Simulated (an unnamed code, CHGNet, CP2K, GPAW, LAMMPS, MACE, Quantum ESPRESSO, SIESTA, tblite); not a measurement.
**Other levels on amorphous 32Ga2O3-68GeO2 (mol %) (69 atoms)**

Density of this cell: 4.41 g/cm³. The cell holds 69 atoms: 12 Ga, 13 Ge and 44 O. Cell: a = 9.780 Å, b = 9.780 Å, c = 9.780 Å, α = 90.0°, β = 90.0°, γ = 90.0°. 69 atoms (12 Fe, 13 Ge, 44 O) placed at random at 4.19 g/cm³, melted at 5000 K for 10 ps at fixed volume with the Morse and Coulomb pair potential with partial charges (Pedone, Malavasi, Menziani, Cormack and Segre, J. Phys. Chem. B 110, 11780 (2006)). Quenched from 5000 K to 300 K at 20 K/ps and fixed volume, held 5 ps, then minimised at fixed cell. Then Fe was replaced by Ga and the cell scaled by 1.006 (the potential has no terms for the new elements, so the cell is a start for a DFT relaxation).

Geometry: as in the input.

The reference, a calculation:

| Item | Value |
| --- | --- |
| method | Kohn-Sham DFT, PBE, SSSP efficiency 1.3.0 pseudopotentials, plane waves (Quantum ESPRESSO 7.5); sssp-pbe-1.3.0-efficiency, cutoffs 60/480 Ry, Γ point |
| r.m.s. force component | 0.9849 eV/Å |
| longest force | 3.194 eV/Å |
| pressure | 0.6 GPa |
| gap (highest filled to lowest empty level) | 1.109 eV |
| time | 4.8 min on 4 MPI ranks of Arm Neoverse V1, shared host |
| CPU time | 19 min |

Runs, in no order:
A. tblite GFN1-xTB: GFN1-xTB tight binding, diagonalisation
B. CHGNet 0.3.0 potential: machine-learned interatomic potential CHGNet 0.3.0, trained on PBE(+U) plane-wave data
C. CP2K PBE, DZVP-MOLOPT-SR, 800/50 Ry, SIGN filter 1e-04, SCF 1e-05: Kohn-Sham DFT, PBE, GTH-PBE pseudopotentials, Gaussian and plane waves, DZVP-MOLOPT-SR-GTH, linear-scaling purification of the density matrix
D. SIESTA PBE, DZP, shift 0.01 Ry, mesh 500 Ry: Kohn-Sham DFT, PBE, PseudoDojo 0.4.1 norm-conserving pseudopotentials (converted to PSML), numerical atomic orbitals (DZP), diagonalisation
E. MACE MPA-0 medium potential: machine-learned interatomic potential MACE MPA-0 medium, trained on PBE(+U) plane-wave data

Q: Order them from the smallest to the largest r.m.s. force difference.

E, B, C, D, A.

| run | Δ force, r.m.s. (meV/Å) | share of r.m.s. force (%) |
| --- | --- | --- |
| E. MACE MPA-0 medium potential | 89.1 | 9.04 |
| B. CHGNet 0.3.0 potential | 152 | 15.5 |
| C. CP2K PBE, DZVP-MOLOPT-SR, 800/50 Ry, SIGN filter 1e-04, SCF 1e-05 | 249 | 25.3 |
| D. SIESTA PBE, DZP, shift 0.01 Ry, mesh 500 Ry | 359 | 36.4 |
| A. tblite GFN1-xTB | 582 | 59.0 |

Periodic xTB results under one method name differ between programs and library versions. Machine-learned potentials mimic data converged in k, so the reference's own k-point error enters their differences. The network of bonds at the start is that of the classical potential that made the cell, and needn't be the one that DFT or experiment would give. The electronic-structure runs sample only Γ, in a cell whose shortest periodic width is 10 Å.

[Hosts, paths, dates, database ids (printed as entryN), source tags and the programs' standing remarks are cut or masked in the printed files.]
